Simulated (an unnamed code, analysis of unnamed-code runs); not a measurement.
# C_N in AlN (P6_3mc): charge-transition levels and formation energies

Wanted: the transition levels of a substitutional impurity in AlN (P6_3mc), from a cell of 128 host atoms with 1 N taken out and 1 C put in.

Program: the unnamed code. Level of theory: place-levels on LDA runs: charge-transition levels and formation energies with image-charge correction and potential alignment at the atomic sites. Results are calculated unless marked as measured.

## 1. The starting structure

The cell holds 128 atoms: 64 Al, 63 N and 1 C. Its edges and angles: a = 14.568 Å, b = 14.568 Å, c = 11.658 Å, α = 125.1°, β = 125.1°, γ = 94.5°. It derives from AlN (space group P6_3mc). Nearest the centre at fractional (0.553, 0.386, 0.500): C94 at 0.00 Å, Al117 at 1.88 Å, Al8 at 1.88 Å, Al86 at 1.88 Å, Al20 at 1.89 Å, N90 at 3.05 Å, N123 at 3.05 Å, N11 at 3.05 Å.

Screening for the image-charge correction: ε∞ = (4.50, 4.50, 4.73), ε0 = (8.21, 8.21, 9.77), from a response run on this crystal (DFPT, PBEsol) at that run's own cell.

The cell's shortest repeat is 11.7 Å.

## 2. What was run first

A transition level is the Fermi level at which two charge states cost the same, so each charge needs its own total energy, at its own relaxed structure.

Each atom starts 0.05 Å or so off its site in a random direction: a symmetric start keeps its symmetry, and would miss off-centre moves and Jahn–Teller distortions. Forces are taken at the zone centre alone. The cell holds 1 electron more than the neutral one, with a uniform background that keeps it neutral on the whole.

One state's input; the others differ in charge, spin, start and seed, and in occupations where the table says so.

The input, qm1.relax_smeared/input.yaml:

```yaml
crystal:
  lattice:
    - [-4.63315671, 2.67495427, 4.94327145]
    - [4.63315671, -2.67495427, 4.94327145]
    - [1.54438557, 2.67495427, -4.94327145]
  atoms:
    - { symbol: Al, position: [0.41517044, 0.08183711, 0.0] }
    - { symbol: Al, position: [0.41517044, 0.58183711, 0.5] }
    - { symbol: Al, position: [0.91517044, 0.08183711, 0.5] }
    - { symbol: Al, position: [0.91517044, 0.58183711, 0.0] }
    - { symbol: Al, position: [0.33183711, 0.16517044, 0.5] }
    - { symbol: Al, position: [0.33183711, 0.66517044, 0.0] }
    - { symbol: Al, position: [0.83183711, 0.16517044, 0.0] }
    - { symbol: Al, position: [0.83183711, 0.66517044, 0.5] }
    - { symbol: "N", position: [0.02282956, 0.35616289, 0.0] }
    - { symbol: "N", position: [0.02282956, 0.85616289, 0.5] }
    - { symbol: "N", position: [0.52282956, 0.35616289, 0.5] }
    - { symbol: "N", position: [0.52282956, 0.85616289, 0.0] }
    - { symbol: "N", position: [0.10616289, 0.27282956, 0.5] }
    - { symbol: "N", position: [0.10616289, 0.77282956, 0.0] }
    - { symbol: "N", position: [0.60616289, 0.27282956, 0.0] }
    - { symbol: "N", position: [0.60616289, 0.77282956, 0.5] }
  supercell: [2, 2, 2]
  defects: [{ substitution: { at: 93, symbol: C } }]
total_charge: -1
basis:
  ecutwfc: 420
  xc_grid: 2
hamiltonian:
  xc: lda
kpoints:
  mp_grid: { grid: [1, 1, 1] }
scf:
  occupations: { method: fermi_dirac, width: 0.01 }
  max_iter: 100
output:
  forces: true
  charged_corrections: { epsilon: [4.5, 4.5, 4.73], static_epsilon: [8.21, 8.21, 9.77] }
relax:
  f_tol: 0.01
  max_steps: 80
  random_displacement: { amplitude: 0.05, seed: 8 }
checkpoint:
  write: "../qm1.relax_smeared.run"
  compress: false
  write_wavefunctions: true
  write_every: 100000
```

Launch:

```bash
dft run input.yaml --threads 4 --pin off --max-ram 7536MiB --backend cpu --events-out ev --progress --plain --runs-dir out
```

The run of this state that the levels use, under LDA:

The input, qm1.point/input.yaml:

```yaml
crystal:
  checkpoint: "../qm1.relax_smeared.run"
  host: checkpoint
total_charge: -1
basis:
  ecutwfc: 420
  xc_grid: 2
hamiltonian:
  xc: lda
kpoints:
  mp_grid: { grid: [1, 1, 1] }
scf:
  occupations: { method: fermi_dirac, width: 0.01 }
  max_iter: 100
output:
  forces: true
  eigenvalues: true
  charged_corrections:
    epsilon: [4.5, 4.5, 4.73]
    static_epsilon: [8.21, 8.21, 9.77]
    defect_position: [0.553083, 0.386417, 0.5]
  eigenstates: { localisation: true }
  populations: true
  band_densities: [{ bands: [v1, v1] }, { bands: [c1, c1] }]
  write_density: true
  write_potential: true
  volumetric_format: npy
  elf: true
checkpoint:
  write: "../qm1.point.run"
  compress: false
  write_wavefunctions: false
  write_every: 100000
```

Relaxations under LDA at the zone centre alone; times on 4 threads of Intel Xeon Platinum 8488C (Sapphire Rapids), shared host:

```tsv
charge	moment (μB)	occupations	outcome	steps	largest displacement against the far atoms (Å)	time
0	1	fermi-dirac	converged	8	0.08	2.1 min
−1	0	fermi-dirac	converged	6	0.07	41 s
```

Single points under LDA at the zone centre alone; times on 4 threads of Intel Xeon Platinum 8488C (Sapphire Rapids), shared host:

```tsv
charge	moment (μB)	occupations	outcome	time
0	1	fermi-dirac	converged	46 s
−1	0	fermi-dirac	converged	14 s
```

Distances (Å) from C94 to the nearest atoms after relaxation with LDA:

```tsv
charge	moment (μB)	1.	2.	3.	4.	5.	6.
−1	0	Al 1.87	Al 1.87	Al 1.87	Al 1.90	Al 2.95	N 3.07
0	1	Al 1.91	Al 1.92	Al 1.92	Al 2.00	Al 2.94	N 3.00
```

## 3. Placing the levels, LDA

A charged cell interacts with its images and the background, and its potential has another zero than the host's. place-levels removes the first by a point-charge model, screened by the static dielectric constant since the ions have relaxed around the charge, and the second by comparing potentials at atoms far from the defect.

The host is a run of the defect-free crystal in the same cutoffs, grids and k-points, so that basis and sampling errors cancel in part in the differences. Its band edges come from a run of the primitive cell that searches the zone for them. The host is run in a cell of 16 atoms on a matching mesh. Chemical potentials are energies per atom of N (N2 molecule) and C (diamond), run with the same functional and cutoff. Carbon is taken as diamond, which semilocal functionals can put about 0.1 eV an atom over graphite.

The input, levels.point.yaml:

```yaml
host:
  run: host.point.run
  levels_from: { run: edges.point.run }
states: [q0_M1.point.run, qm1.point.run]
geometry_from:
  q0_M1.point.run: q0_M1.relax_smeared.run
  qm1.point.run: qm1.relax_smeared.run
  host.point.run: host.relax.run
chemical_potentials:
  "N":
    energy: -373.57575
    dataset: "<sha256 of the dataset>"
  C:
    energy: -242.992617
    dataset: <sha256 of the dataset>
epsilon: [4.5, 4.5, 4.73]
static_epsilon: [8.21, 8.21, 9.77]
vertical:
  - { from: qm1.point.run, to: qm1.point_neutral.run }
```

Launch:

```bash
dft place-levels levels.point.yaml -- --threads 4 --pin off --max-ram 7536MiB
```

Numbers of over 12 decimals in the logs are rounded to 6 here.

What it wrote:

```text
[... repeated set-up lines and file paths are left out, and long positions are rounded to six places ...]
(0/-1) 0.937 eV above the valence edge, 3.479 eV under the conduction edge
formation energy of charge 0: +5.576 eV with the Fermi level at the valence edge
formation energy of charge -1: +6.513 eV with the Fermi level at the valence edge
vertical -1 to 0: no energy, since no alignment is typed
  the change from vertical[0].from (qm1.point.run) to vertical[0].to (qm1.point_neutral.run): by its potential at epsilon [4.5, 4.5, 4.73] it stands at 0.563 0.388 0.499, with an rms radius of about 2.7 Å (1.6 1.6 1.4 Å across the planes of the cell's [...]
  edges by lda of host.levels_from (edges.point.run), its mesh sampled to repeats of 29.66 Å (the valence edge -0.013 eV and the conduction edge -0.006 eV from those of the host's own run), gap 4.416 eV; the host is sampled to repeats of 11.66 Å
  the defect's cells are sampled to repeats of 11.66 Å, like sampling
  charge 0: +0.000 eV for its dipole among its images, +0.000 omitted
  charge -1: -56805.6230 eV with its correction of +0.218 eV, at epsilon [8.21, 8.21, 9.77], aligned at sites: +0.0000 eV, mean over 48 atomic sites at or beyond 5.83 Å from the host's site at [0.5531, 0.3864, 0.5000] by the defect at [0.5531, 0.3864, [...]
  of states[0] (q0_M1.point.run): its only k-point is the zone centre, where a defect's energies can be off by tenths of an eV or more: see "From the zone centre to a mesh" in the quickstart; [...]
  of states[1] (qm1.point.run): it parts from the run at its places by a charge that spreads by about 1.4 Å along one vector (1.1 Å or more is wide), by its potential at epsilon [4.5, 4.5, 4.73], taken for that of held ions (one typed too small widens it), [...]
  of vertical[0].from (qm1.point.run): its only k-point is the zone centre, where a defect's energies can be off by tenths of an eV or more: see "From the zone centre to a mesh" in the quickstart; [...]
  vertical[0].to (qm1.point_neutral.run): levels filled in part (TS 0.010 eV): its energy is of no whole electron's
  of vertical[0].to (qm1.point_neutral.run): its only k-point is the zone centre, where a defect's energies can be off by tenths of an eV or more: see "From the zone centre to a mesh" in the quickstart
```

The job ended after 0.28 s (4 threads of Intel Xeon Platinum 8488C (Sapphire Rapids), shared host).

Levels between the charges placed, in eV above the valence top:

```tsv
	gap (eV)	(0/−1)
LDA	4.42	0.94
```

Corrections by state:

```tsv
charge	moment (μB)	image terms and alignment (eV)	band filling (eV)	ε used	over the lowest of its charge, as the program ranks them, band filling apart (eV)
0	1.0	0.000	-	-	0.000
−1	0.0	0.218	-	principal values (8.21, 8.21, 9.77)	0.000
```

The charged structures listed were also run neutral, and place-levels reads from each pair, by the potential or the spins, how wide the charge is by which they differ; that can be the carrier of either run.

```tsv
charge	rms radius (Å)	spread where it is widest against the cell (Å)	wide from (Å)	reading
−1	2.7	1.35	1.07	wide
```

The neutral runs of these pairs need not share the spin of the lowest neutral state, and very wide values only mean spread over the cell.

From the program's caveats on the states, each cut to its opening words:

- charge 0 (1 μB), −1: its only k-point is the zone centre, where a defect's energies can be off by tenths of an eV or more
- charge 0 (1 μB): it set out from the moments of a save, which an earlier run chose
- charge −1: it parts from the run at its places by a charge that spreads by about 1.4 Å along one vector (1.1 Å or more is wide), by its potential at epsilon [4.5, 4.5, [...]

The host's formation energy from the elements is -1.699 eV per atom; it sets how far the chemical potentials can move.

Limit set by the element alone; other compounds of these elements are not counted. Chemical potentials from the elements' reference states: Al 0.00 eV, N -3.40 eV, C 0.00 eV. Formation energy by charge state (Al-rich; gap 4.42 eV):

```tsv
charge	at valence top (eV)	at conduction bottom (eV)	correction included (eV)
0	2.18	2.18	0.00
−1	3.12	-1.30	0.22
```

(Fermi level (eV), lowest formation energy (eV)): (0.00, 2.18), (0.40, 2.18), (0.80, 2.18), (1.20, 1.91), (1.60, 1.51), (2.01, 1.11), (2.41, 0.70), (2.81, 0.30), (3.21, -0.10), (3.61, -0.50), (4.01, -0.90), (4.42, -1.30)

Limit set by the element alone; other compounds of these elements are not counted. Chemical potentials from the elements' reference states: N 0.00 eV, Al -3.40 eV, C 0.00 eV. Formation energies (N-rich), with the Fermi level at the valence top and at the conduction bottom (gap 4.42 eV):

```tsv
charge	at valence top (eV)	at conduction bottom (eV)	correction included (eV)
0	5.58	5.58	0.00
−1	6.51	2.10	0.22
```

```json
{"Fermi level (eV)": "0.00", "lowest formation energy (eV)": "5.58"}
{"Fermi level (eV)": "0.40", "lowest formation energy (eV)": "5.58"}
{"Fermi level (eV)": "0.80", "lowest formation energy (eV)": "5.58"}
{"Fermi level (eV)": "1.20", "lowest formation energy (eV)": "5.31"}
{"Fermi level (eV)": "1.60", "lowest formation energy (eV)": "4.91"}
{"Fermi level (eV)": "2.01", "lowest formation energy (eV)": "4.51"}
{"Fermi level (eV)": "2.41", "lowest formation energy (eV)": "4.10"}
{"Fermi level (eV)": "2.81", "lowest formation energy (eV)": "3.70"}
{"Fermi level (eV)": "3.21", "lowest formation energy (eV)": "3.30"}
{"Fermi level (eV)": "3.61", "lowest formation energy (eV)": "2.90"}
{"Fermi level (eV)": "4.01", "lowest formation energy (eV)": "2.50"}
{"Fermi level (eV)": "4.42", "lowest formation energy (eV)": "2.10"}
```

## 4. Results

- gap of the host: 4.42 eV (LDA)
- level (0/minus 1): 0.94 eV above the valence top
- lowest of the charges placed, just above the valence top (0.02 eV): 0
- lowest of the charges placed, just below the conduction bottom (0.02 eV): −1
- lowest formation energy at mid-gap of the charges run, Al-rich: 0.91 eV
- lowest formation energy at mid-gap of the charges run, N-rich: 4.31 eV

In words: Of the charges placed (−1 and 0), the lowest changes at 0.94 eV (0/−1) above the valence top, in a gap of 4.42 eV. Charges above 0 and below −1 were not placed, so these runs say nothing of levels that involve them. States placed: 0 at 1 μB; −1 at 0 μB. Other spin states or structures, where not listed, weren't placed. C is taken at its element; compounds, which aren't counted here, bound the chemical potentials and would shift these formation energies. What this leaves open: sampling at the zone centre alone can move energies of charged and open-shell states by tenths of an eV or more in cells of this size; LDA makes the gap too small and tends to spread out bound carriers; where a gas molecule sets a chemical potential or the host's formation energy, its binding is uncorrected.

[Logs are printed without paths, hosts, clocks, repeated set-up lines and the standing remarks that a program may print on its own settings, such as how far it seeks lower states.]

[Hosts, paths, dates, database ids (printed as entryN), source tags and the programs' standing remarks are cut or masked in the printed files.]

[Where a table of states has a column of steps, it counts the stored structures, which are thinned; the runs took as many ionic steps or more.]

[A defect's name tells the site on which it was built; relaxed atoms can leave that site.]

[For some hosts the program warned that the k-mesh of the response run may be too coarse for force constants and the static dielectric constant; such warnings are not shown here.]
